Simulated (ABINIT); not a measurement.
## BP (F-43m): a self-consistent loop beyond G0W0, cycle by cycle

How far does self-consistency move the gap of BP (F-43m)?

Program: ABINIT 10.8.3. Level of theory: PBE and many-body steps on it, plane waves. Results are calculated unless marked as measured.

Report form: the programs' logs are mostly left out.

**1. The starting structure**

It takes space group F-43m (No. 216, cubic). Conventional cell: a = 4.538 Å, b = 4.538 Å, c = 4.538 Å, α = 90.00°, β = 90.00°, γ = 90.00°. Nearest to B lie 4 P at 1.97 Å. P has 4 B at 1.97 Å nearest. Farther neighbours are not listed.

The cell and positions come from the Crystallography Open Database and are kept as given unless a step says otherwise.

**2. Empty states on the mesh, 4×4×4 mesh, 21 bands**

This step: ABINIT 10.8.3; DFT, PBE, plane waves, norm-conserving pseudopotentials.

The sums over transitions need many empty states on a uniform mesh; this step solves for them.

The input, run.abi:

```
acell 3*1.0 Angstrom
rprim 
  0.000000000000 2.269000000000 2.269000000000
  2.269000000000 0.000000000000 2.269000000000
  2.269000000000 2.269000000000 0.000000000000
ntypat 2
znucl 5 15
natom 2
typat 1 2
xred 
  0.000000000000 0.000000000000 0.000000000000
  0.250000000000 0.250000000000 0.250000000000
pp_dirpath "pseudos"
pseudos "B.upf, P.upf"
ecut 34
ngkpt 4 4 4
nshiftk 1
shiftk 0 0 0
kptopt 1
chksymbreak 0
iscf -2
irdden 1
istwfk *1
nband 21
nbdbuf 4
tolwfr 1e-09
nstep 60
prtvol 0
indata_prefix "in"
outdata_prefix "out"
tmpdata_prefix "tmp"
```

Launch:

```
OMP_NUM_THREADS=1 mpirun -n 4 abinit run.abi > log
```

Run time: 2.5 s. Hardware: 4 MPI ranks of Arm Neoverse V1, shared host; peak memory 0.07 GiB; 9.7 s of CPU time.

This step gave:

```yaml
gap: 1.347 eV
k_of_the_valence_top: 0, 0, 0
k_of_the_conduction_bottom: 0.5, 0.5, 0
least_direct_gap: 3.407 eV
k_points_computed: 8
lowest_point_of_the_top_converged_band_above_the_valence_top: 25.79 eV
```

On this mesh the gap is 1.347 eV.

The density comes from a self-consistent run that is not shown.

**3. Screening, 4×4×4 mesh, 17 bands, screening to 87.1 eV**

The RPA dielectric matrix is built and inverted for each q.

This step: RPA screening on PBE, plane waves, norm-conserving pseudopotentials.

Edit run.abi of step 2 so:

```diff
@@ -20,10 +20,11 @@
 chksymbreak 0
-iscf -2
-irdden 1
 istwfk *1
-nband 21
-nbdbuf 4
-tolwfr 1e-09
-nstep 60
-prtvol 0
+occopt 1
+irdwfk 1
+optdriver 3
+nband 17
+ecuteps 3.2
+inclvkb 2
+awtr 1
+symchi 1
 indata_prefix "in"
```

Run time: 2.6 s. Hardware: 4 MPI ranks; peak memory 0.09 GiB; 10 s of CPU time.

Numbers from this step:

```yaml
eps_infinity_with_local_fields_on_this_mesh_along_the_program_s_q_direction: 12.84
the_same_without_local_fields: 13.90
plasma_frequency: 21.73 eV
plane_waves_in_the_screening_matrix: 51
```

Local fields lower ε∞ by 8 %. On a Γ-centred mesh this coarse the value itself is usually too large, while a short band sum pulls it down.

**4. G0W0**

The self-energy is evaluated for the states that the input lists, and the levels follow from it, in one-shot runs by the linearised quasiparticle equation.

This step: G0W0 on PBE, plane waves, norm-conserving pseudopotentials.

Edit run.abi of step 3 so:

```diff
@@ -23,8 +23,17 @@
 irdwfk 1
-optdriver 3
+optdriver 4
 nband 17
+gwcalctyp 0
+ecutsigx 34
+symsigma 1
+nkptgw 2
+kptgw 
+  0.0000000000 0.0000000000 0.0000000000
+  0.5000000000 0.5000000000 0.0000000000
+bdgw 
+  2 7
+  3 6
 ecuteps 3.2
-inclvkb 2
-awtr 1
-symchi 1
+irdscr 1
+ppmodel 1
 indata_prefix "in"
```

Elapsed: 2.2 s, on 4 MPI ranks; peak memory 0.09 GiB; 8.5 s of CPU time.

This step gave:

* G0W0 gap on the points computed: 1.860 eV
* starting gap on the mesh: 1.347 eV
* k of the valence top: 0, 0, 0
* k of the conduction bottom: 0.5, 0.5, 0
* Z at the valence top: 0.801
* Z at the conduction bottom: 0.813
* least direct G0W0 gap on the computed points: 4.203 eV

The gap on the mesh goes from 1.35 eV to 1.86 eV, a correction of +0.51 eV.

**5. Self-consistent COHSEX, cycle 1**

This step: self-consistent COHSEX on PBE, plane waves, norm-conserving pseudopotentials.

Edit run.abi of step 4 so:

```diff
@@ -25,15 +25,27 @@
 nband 17
-gwcalctyp 0
+gwcalctyp 27
 ecutsigx 34
-symsigma 1
-nkptgw 2
+symsigma 0
+nkptgw 8
 kptgw 
   0.0000000000 0.0000000000 0.0000000000
+  0.2500000000 0.0000000000 0.0000000000
+  0.5000000000 0.0000000000 0.0000000000
+  0.2500000000 0.2500000000 0.0000000000
+  0.5000000000 0.2500000000 0.0000000000
+  -0.2500000000 0.2500000000 0.0000000000
   0.5000000000 0.5000000000 0.0000000000
+  -0.2500000000 0.5000000000 0.2500000000
 bdgw 
-  2 7
-  3 6
+  1 14
+  1 14
+  1 14
+  1 14
+  1 14
+  1 14
+  1 14
+  1 14
 ecuteps 3.2
 irdscr 1
-ppmodel 1
+rhoqpmix 0.3
 indata_prefix "in"
```

Wall time 9.7 s (4 MPI ranks); peak memory 0.55 GiB.

This step gave:

| Item | Value |
| --- | --- |
| quasiparticle gap on the mesh | 2.319 eV |
| gap of the density functional on the mesh | 1.347 eV |
| k of the valence top | 0, 0, 0 |
| k of the conduction bottom | 0.5, 0.5, 0 |
| Z at the valence top | 1 |
| Z at the conduction bottom | 1 |
| least direct quasiparticle gap on the computed points | 4.618 eV |

Against G0W0 in ABINIT (4×4×4 mesh, 17 bands, screening to 87.1 eV, Godby-Needs plasmon pole), the gap moves by +0.459 eV.

**6. Screening, 4×4×4 mesh, 17 bands, screening to 87.1 eV**

This step: RPA screening on PBE, plane waves, norm-conserving pseudopotentials.

The input, run.abi:

```
acell 3*1.0 Angstrom
rprim 
  0.000000000000 2.269000000000 2.269000000000
  2.269000000000 0.000000000000 2.269000000000
  2.269000000000 2.269000000000 0.000000000000
ntypat 2
znucl 5 15
natom 2
typat 1 2
xred 
  0.000000000000 0.000000000000 0.000000000000
  0.250000000000 0.250000000000 0.250000000000
pp_dirpath "pseudos"
pseudos "B.upf, P.upf"
ecut 34
ngkpt 4 4 4
nshiftk 1
shiftk 0 0 0
kptopt 1
chksymbreak 0
istwfk *1
occopt 1
irdwfk 1
optdriver 3
nband 17
ecuteps 3.2
inclvkb 2
awtr 1
symchi 1
gwcalctyp 27
nfreqre 1
nfreqim 0
mbpt_sciss 1.347 eV
nqptdm 1
qptdm 
  0 0 0
indata_prefix "in"
outdata_prefix "out"
tmpdata_prefix "tmp"
```

It took 2 s on 4 MPI ranks; peak memory 0.09 GiB; 7.9 s of CPU time.

This step gave:

| Quantity | Value |
| --- | --- |
| ε∞ with local fields, on this mesh, along the program's q direction | 10.57 |
| the same without local fields | 11.32 |
| plasma frequency | 21.73 eV |
| plane waves in the screening matrix | 51 |

This screening uses the functional's bands under a rigid shift, the mean opening of the cycle before.

**7. Screening, 4×4×4 mesh, 17 bands, screening to 87.1 eV**

This step: RPA screening on PBE from quasiparticle energies and orbitals, plane waves, norm-conserving pseudopotentials.

Edit run.abi of step 6 so:

```diff
@@ -32,6 +32,12 @@
 nfreqim 0
-mbpt_sciss 1.347 eV
-nqptdm 1
+irdqps 1
+nqptdm 7
 qptdm 
-  0 0 0
+  0.2500000000 0.0000000000 0.0000000000
+  0.5000000000 0.0000000000 0.0000000000
+  0.2500000000 0.2500000000 0.0000000000
+  0.5000000000 0.2500000000 0.0000000000
+  -0.2500000000 0.2500000000 0.0000000000
+  0.5000000000 0.5000000000 0.0000000000
+  -0.2500000000 0.5000000000 0.2500000000
 indata_prefix "in"
```

The input, mrgscr.stdin:

```
2
merged
q0_SCR
out_SCR
1
```

Launch:

```
OMP_NUM_THREADS=1 mpirun -n 4 abinit run.abi > log; mrgscr < mrgscr.stdin
```

Elapsed: 2.6 s, on 4 MPI ranks; peak memory 0.08 GiB.

Numbers from this step:

| Property | Result |
| --- | --- |
| plasma frequency | 21.73 eV |
| plane waves in the screening matrix | 51 |

This screening reads the quasiparticle levels of the cycle before.

**8. Self-consistent COHSEX, cycle 2**

The corrected levels of the last cycle go back in.

This step: self-consistent COHSEX on PBE, plane waves, norm-conserving pseudopotentials.

Edit run.abi of step 7 so:

```diff
@@ -23,14 +23,10 @@
 irdwfk 1
-optdriver 3
+optdriver 4
 nband 17
-ecuteps 3.2
-inclvkb 2
-awtr 1
-symchi 1
 gwcalctyp 27
-nfreqre 1
-nfreqim 0
-irdqps 1
-nqptdm 7
-qptdm 
+ecutsigx 34
+symsigma 0
+nkptgw 8
+kptgw 
+  0.0000000000 0.0000000000 0.0000000000
   0.2500000000 0.0000000000 0.0000000000
@@ -42,2 +38,15 @@
   -0.2500000000 0.5000000000 0.2500000000
+bdgw 
+  1 14
+  1 14
+  1 14
+  1 14
+  1 14
+  1 14
+  1 14
+  1 14
+ecuteps 3.2
+irdscr 1
+irdqps 1
+rhoqpmix 0.3
 indata_prefix "in"
```

Launch:

```
OMP_NUM_THREADS=1 mpirun -n 4 abinit run.abi > log
```

The job ended after 9.8 s (4 MPI ranks; peak memory 0.55 GiB).

Numbers from this step:

| Item | Value |
| --- | --- |
| quasiparticle gap on the mesh | 2.526 eV |
| gap of the density functional on the mesh | 1.347 eV |
| k of the valence top | 0, 0, 0 |
| k of the conduction bottom | 0.5, 0.5, 0 |
| least direct quasiparticle gap on the computed points | 4.848 eV |

Against the cycle before, the gap moves by +0.207 eV.

**9. Screening, 4×4×4 mesh, 17 bands, screening to 87.1 eV**

This step: RPA screening on PBE, plane waves, norm-conserving pseudopotentials.

The input, run.abi:

```
acell 3*1.0 Angstrom
rprim 
  0.000000000000 2.269000000000 2.269000000000
  2.269000000000 0.000000000000 2.269000000000
  2.269000000000 2.269000000000 0.000000000000
ntypat 2
znucl 5 15
natom 2
typat 1 2
xred 
  0.000000000000 0.000000000000 0.000000000000
  0.250000000000 0.250000000000 0.250000000000
pp_dirpath "pseudos"
pseudos "B.upf, P.upf"
ecut 34
ngkpt 4 4 4
nshiftk 1
shiftk 0 0 0
kptopt 1
chksymbreak 0
istwfk *1
occopt 1
irdwfk 1
optdriver 3
nband 17
ecuteps 3.2
inclvkb 2
awtr 1
symchi 1
gwcalctyp 27
nfreqre 1
nfreqim 0
mbpt_sciss 1.590 eV
nqptdm 1
qptdm 
  0 0 0
indata_prefix "in"
outdata_prefix "out"
tmpdata_prefix "tmp"
```

Wall time 2 s (4 MPI ranks); peak memory 0.09 GiB.

This step gave:

* ε∞ with local fields, on this mesh, along the program's q direction: 10.25
* the same without local fields: 10.96
* plasma frequency: 21.73 eV
* plane waves in the screening matrix: 51

This screening uses the functional's bands under a rigid shift, the mean opening of the cycle before.

**10. Screening, 4×4×4 mesh, 17 bands, screening to 87.1 eV**

This step: RPA screening on PBE from quasiparticle energies and orbitals, plane waves, norm-conserving pseudopotentials.

Edit run.abi of step 9 so:

```diff
@@ -32,6 +32,12 @@
 nfreqim 0
-mbpt_sciss 1.590 eV
-nqptdm 1
+irdqps 1
+nqptdm 7
 qptdm 
-  0 0 0
+  0.2500000000 0.0000000000 0.0000000000
+  0.5000000000 0.0000000000 0.0000000000
+  0.2500000000 0.2500000000 0.0000000000
+  0.5000000000 0.2500000000 0.0000000000
+  -0.2500000000 0.2500000000 0.0000000000
+  0.5000000000 0.5000000000 0.0000000000
+  -0.2500000000 0.5000000000 0.2500000000
 indata_prefix "in"
```

mrgscr.stdin is that of step 7.

Launch:

```
OMP_NUM_THREADS=1 mpirun -n 4 abinit run.abi > log; mrgscr < mrgscr.stdin
```

Elapsed: 2.6 s, on 4 MPI ranks; peak memory 0.08 GiB; 10 s of CPU time.

This step gave:

```
plasma frequency                    : 21.73 eV
plane waves in the screening matrix : 51
```

This screening reads the quasiparticle levels of the cycle before.

**11. Self-consistent COHSEX, cycle 3**

This step: self-consistent COHSEX on PBE, plane waves, norm-conserving pseudopotentials.

Edit run.abi of step 10 so:

```diff
@@ -23,14 +23,10 @@
 irdwfk 1
-optdriver 3
+optdriver 4
 nband 17
-ecuteps 3.2
-inclvkb 2
-awtr 1
-symchi 1
 gwcalctyp 27
-nfreqre 1
-nfreqim 0
-irdqps 1
-nqptdm 7
-qptdm 
+ecutsigx 34
+symsigma 0
+nkptgw 8
+kptgw 
+  0.0000000000 0.0000000000 0.0000000000
   0.2500000000 0.0000000000 0.0000000000
@@ -42,2 +38,15 @@
   -0.2500000000 0.5000000000 0.2500000000
+bdgw 
+  1 14
+  1 14
+  1 14
+  1 14
+  1 14
+  1 14
+  1 14
+  1 14
+ecuteps 3.2
+irdscr 1
+irdqps 1
+rhoqpmix 0.3
 indata_prefix "in"
```

Launch:

```
OMP_NUM_THREADS=1 mpirun -n 4 abinit run.abi > log
```

Elapsed: 10 s, on 4 MPI ranks; peak memory 0.49 GiB; 40 s of CPU time.

This step gave:

```
quasiparticle gap on the mesh                         : 2.563 eV
gap of the density functional on the mesh             : 1.347 eV
k of the valence top                                  : 0, 0, 0
k of the conduction bottom                            : 0.5, 0.5, 0
least direct quasiparticle gap on the computed points : 4.892 eV
```

Against the cycle before, the gap moves by +0.037 eV.

**12. Screening, 4×4×4 mesh, 17 bands, screening to 87.1 eV**

This step: RPA screening on PBE, plane waves, norm-conserving pseudopotentials.

The input, run.abi:

```
acell 3*1.0 Angstrom
rprim 
  0.000000000000 2.269000000000 2.269000000000
  2.269000000000 0.000000000000 2.269000000000
  2.269000000000 2.269000000000 0.000000000000
ntypat 2
znucl 5 15
natom 2
typat 1 2
xred 
  0.000000000000 0.000000000000 0.000000000000
  0.250000000000 0.250000000000 0.250000000000
pp_dirpath "pseudos"
pseudos "B.upf, P.upf"
ecut 34
ngkpt 4 4 4
nshiftk 1
shiftk 0 0 0
kptopt 1
chksymbreak 0
istwfk *1
occopt 1
irdwfk 1
optdriver 3
nband 17
ecuteps 3.2
inclvkb 2
awtr 1
symchi 1
gwcalctyp 27
nfreqre 1
nfreqim 0
mbpt_sciss 1.633 eV
nqptdm 1
qptdm 
  0 0 0
indata_prefix "in"
outdata_prefix "out"
tmpdata_prefix "tmp"
```

Run time: 2.1 s. Hardware: 4 MPI ranks; peak memory 0.09 GiB.

Numbers from this step:

| Item | Value |
| --- | --- |
| ε∞ with local fields, on this mesh, along the program's q direction | 10.20 |
| the same without local fields | 10.90 |
| plasma frequency | 21.73 eV |
| plane waves in the screening matrix | 51 |

This screening uses the functional's bands under a rigid shift, the mean opening of the cycle before.

**13. Screening, 4×4×4 mesh, 17 bands, screening to 87.1 eV**

This step: RPA screening on PBE from quasiparticle energies and orbitals, plane waves, norm-conserving pseudopotentials.

Edit run.abi of step 12 so:

```diff
@@ -32,6 +32,12 @@
 nfreqim 0
-mbpt_sciss 1.633 eV
-nqptdm 1
+irdqps 1
+nqptdm 7
 qptdm 
-  0 0 0
+  0.2500000000 0.0000000000 0.0000000000
+  0.5000000000 0.0000000000 0.0000000000
+  0.2500000000 0.2500000000 0.0000000000
+  0.5000000000 0.2500000000 0.0000000000
+  -0.2500000000 0.2500000000 0.0000000000
+  0.5000000000 0.5000000000 0.0000000000
+  -0.2500000000 0.5000000000 0.2500000000
 indata_prefix "in"
```

mrgscr.stdin is that of step 10.

Launch:

```
OMP_NUM_THREADS=1 mpirun -n 4 abinit run.abi > log; mrgscr < mrgscr.stdin
```

Run time: 2.6 s. Hardware: 4 MPI ranks; peak memory 0.08 GiB.

Numbers from this step:

```yaml
plasma_frequency: 21.73 eV
plane_waves_in_the_screening_matrix: 51
```

This screening reads the quasiparticle levels of the cycle before.

**14. Self-consistent COHSEX, cycle 4**

This step: self-consistent COHSEX on PBE, plane waves, norm-conserving pseudopotentials.

Edit run.abi of step 13 so:

```diff
@@ -23,14 +23,10 @@
 irdwfk 1
-optdriver 3
+optdriver 4
 nband 17
-ecuteps 3.2
-inclvkb 2
-awtr 1
-symchi 1
 gwcalctyp 27
-nfreqre 1
-nfreqim 0
-irdqps 1
-nqptdm 7
-qptdm 
+ecutsigx 34
+symsigma 0
+nkptgw 8
+kptgw 
+  0.0000000000 0.0000000000 0.0000000000
   0.2500000000 0.0000000000 0.0000000000
@@ -42,2 +38,15 @@
   -0.2500000000 0.5000000000 0.2500000000
+bdgw 
+  1 14
+  1 14
+  1 14
+  1 14
+  1 14
+  1 14
+  1 14
+  1 14
+ecuteps 3.2
+irdscr 1
+irdqps 1
+rhoqpmix 0.3
 indata_prefix "in"
```

Launch:

```
OMP_NUM_THREADS=1 mpirun -n 4 abinit run.abi > log
```

It took 10 s on 4 MPI ranks; peak memory 0.55 GiB; 41 s of CPU time.

Numbers from this step:

```
quasiparticle gap on the mesh                         : 2.561 eV
gap of the density functional on the mesh             : 1.347 eV
k of the valence top                                  : 0, 0, 0
k of the conduction bottom                            : 0.5, 0.5, 0
least direct quasiparticle gap on the computed points : 4.896 eV
```

Against the cycle before, the gap moves by −0.002 eV.

**15. Screening, 4×4×4 mesh, 17 bands, screening to 87.1 eV**

This step: RPA screening on PBE, plane waves, norm-conserving pseudopotentials.

The input, run.abi:

```
acell 3*1.0 Angstrom
rprim 
  0.000000000000 2.269000000000 2.269000000000
  2.269000000000 0.000000000000 2.269000000000
  2.269000000000 2.269000000000 0.000000000000
ntypat 2
znucl 5 15
natom 2
typat 1 2
xred 
  0.000000000000 0.000000000000 0.000000000000
  0.250000000000 0.250000000000 0.250000000000
pp_dirpath "pseudos"
pseudos "B.upf, P.upf"
ecut 34
ngkpt 4 4 4
nshiftk 1
shiftk 0 0 0
kptopt 1
chksymbreak 0
istwfk *1
occopt 1
irdwfk 1
optdriver 3
nband 17
ecuteps 3.2
inclvkb 2
awtr 1
symchi 1
gwcalctyp 27
nfreqre 1
nfreqim 0
mbpt_sciss 1.637 eV
nqptdm 1
qptdm 
  0 0 0
indata_prefix "in"
outdata_prefix "out"
tmpdata_prefix "tmp"
```

Elapsed: 2.1 s, on 4 MPI ranks; peak memory 0.09 GiB.

Numbers from this step:

```
ε∞ with local fields, on this mesh, along the program's q direction : 10.20
the same without local fields                                       : 10.90
plasma frequency                                                    : 21.73 eV
plane waves in the screening matrix                                 : 51
```

This screening uses the functional's bands under a rigid shift, the mean opening of the cycle before.

**16. Screening, 4×4×4 mesh, 17 bands, screening to 87.1 eV**

This step: RPA screening on PBE from quasiparticle energies and orbitals, plane waves, norm-conserving pseudopotentials.

Edit run.abi of step 15 so:

```diff
@@ -32,6 +32,12 @@
 nfreqim 0
-mbpt_sciss 1.637 eV
-nqptdm 1
+irdqps 1
+nqptdm 7
 qptdm 
-  0 0 0
+  0.2500000000 0.0000000000 0.0000000000
+  0.5000000000 0.0000000000 0.0000000000
+  0.2500000000 0.2500000000 0.0000000000
+  0.5000000000 0.2500000000 0.0000000000
+  -0.2500000000 0.2500000000 0.0000000000
+  0.5000000000 0.5000000000 0.0000000000
+  -0.2500000000 0.5000000000 0.2500000000
 indata_prefix "in"
```

mrgscr.stdin is that of step 13.

Launch:

```
OMP_NUM_THREADS=1 mpirun -n 4 abinit run.abi > log; mrgscr < mrgscr.stdin
```

Run time: 2.6 s. Hardware: 4 MPI ranks; peak memory 0.08 GiB; 10 s of CPU time.

This step gave:

- plasma frequency: 21.73 eV
- plane waves in the screening matrix: 51

This screening reads the quasiparticle levels of the cycle before.

**17. Self-consistent COHSEX, cycle 5**

This step: self-consistent COHSEX on PBE, plane waves, norm-conserving pseudopotentials.

Edit run.abi of step 16 so:

```diff
@@ -23,14 +23,10 @@
 irdwfk 1
-optdriver 3
+optdriver 4
 nband 17
-ecuteps 3.2
-inclvkb 2
-awtr 1
-symchi 1
 gwcalctyp 27
-nfreqre 1
-nfreqim 0
-irdqps 1
-nqptdm 7
-qptdm 
+ecutsigx 34
+symsigma 0
+nkptgw 8
+kptgw 
+  0.0000000000 0.0000000000 0.0000000000
   0.2500000000 0.0000000000 0.0000000000
@@ -42,2 +38,15 @@
   -0.2500000000 0.5000000000 0.2500000000
+bdgw 
+  1 14
+  1 14
+  1 14
+  1 14
+  1 14
+  1 14
+  1 14
+  1 14
+ecuteps 3.2
+irdscr 1
+irdqps 1
+rhoqpmix 0.3
 indata_prefix "in"
```

Launch:

```
OMP_NUM_THREADS=1 mpirun -n 4 abinit run.abi > log
```

It took 10 s on 4 MPI ranks; peak memory 0.55 GiB; 42 s of CPU time.

Numbers from this step:

* quasiparticle gap on the mesh: 2.551 eV
* gap of the density functional on the mesh: 1.347 eV
* k of the valence top: 0, 0, 0
* k of the conduction bottom: 0.5, 0.5, 0
* least direct quasiparticle gap on the computed points: 4.892 eV

Against the cycle before, the gap moves by −0.010 eV.

**18. Side by side**

Times are wall times on 4 MPI ranks of Arm Neoverse V1, shared host, good to a factor of about two. A run's time includes the screening step that it read.

```tsv
run	mesh	bands	screening cutoff (eV)	DFT gap (eV)	gap on the mesh (eV)	direct (eV)	ε∞ used	time
G0W0	4×4×4	17	87.1	1.347	1.860	4.203	12.84	4.8 s
self-consistent COHSEX, cycle 1	4×4×4	17	87.1	1.347	2.319	4.618	12.84	12 s
self-consistent COHSEX, cycle 2	4×4×4	17	87.1	1.347	2.526	4.848	10.57	14 s
self-consistent COHSEX, cycle 3	4×4×4	17	87.1	1.347	2.563	4.892	10.25	15 s
self-consistent COHSEX, cycle 4	4×4×4	17	87.1	1.347	2.561	4.896	10.20	15 s
self-consistent COHSEX, cycle 5	4×4×4	17	87.1	1.347	2.551	4.892	10.20	15 s
```

**19. Results**

| Item | Value |
| --- | --- |
| G0W0 | 1.860 eV |
| self-consistent COHSEX, cycle 1 | 2.319 eV |
| self-consistent COHSEX, cycle 2 | 2.526 eV |
| self-consistent COHSEX, cycle 3 | 2.563 eV |
| self-consistent COHSEX, cycle 4 | 2.561 eV |
| self-consistent COHSEX, cycle 5 | 2.551 eV |
| known limits | not at the basis limit; coarse k mesh |

**Reading.** Only the bands that the input lists are updated; the others, empty or deep, keep the functional's energies or take a rigid shift. Self-consistent COHSEX ends at 2.55 eV, +0.69 eV from G0W0, after 5 cycles that took 69 s beside the first screening; the last moved the gap by 0.010 eV. Bands and cutoff are finite, so the gap is not at the basis limit. The miss can reach some tenths of an eV and take either sign; the mesh is an error of its own. A denser mesh or path gives a starting gap of 1.26 eV: the GW mesh misses a band edge, so its gaps are not the fundamental one. The 4×4×4 mesh is coarse for this cell, which bears on the long-range parts of exchange and screening. In the updated screening the q = 0 part is built from Kohn-Sham bands under a rigid shift, the other q from the quasiparticle levels.

[Paths, hosts, dates, memory and timing lines, banners, echoed tables and standing remarks are left out of the program output.]

[Logs are printed without paths, hosts, clocks, repeated set-up lines and the standing remarks that a program may print on its own settings, such as how far it seeks lower states.]

[Runs of the session that timed out or met a known fault of the program may be left out.]

[Hosts, paths, dates, database ids (printed as entryN), source tags and the programs' standing remarks are cut or masked in the printed files.]

[G0W0 gaps are taken among the corrected bands and points alone; a level outside them can change the order at an edge.]

[Where the unnamed code stands beside ABINIT at settings called matched, ABINIT's density can come from a denser mesh and the files from another edition; pairs whose starting gaps differed by over 0.03 eV were left out, so agreement reads better than it is.]
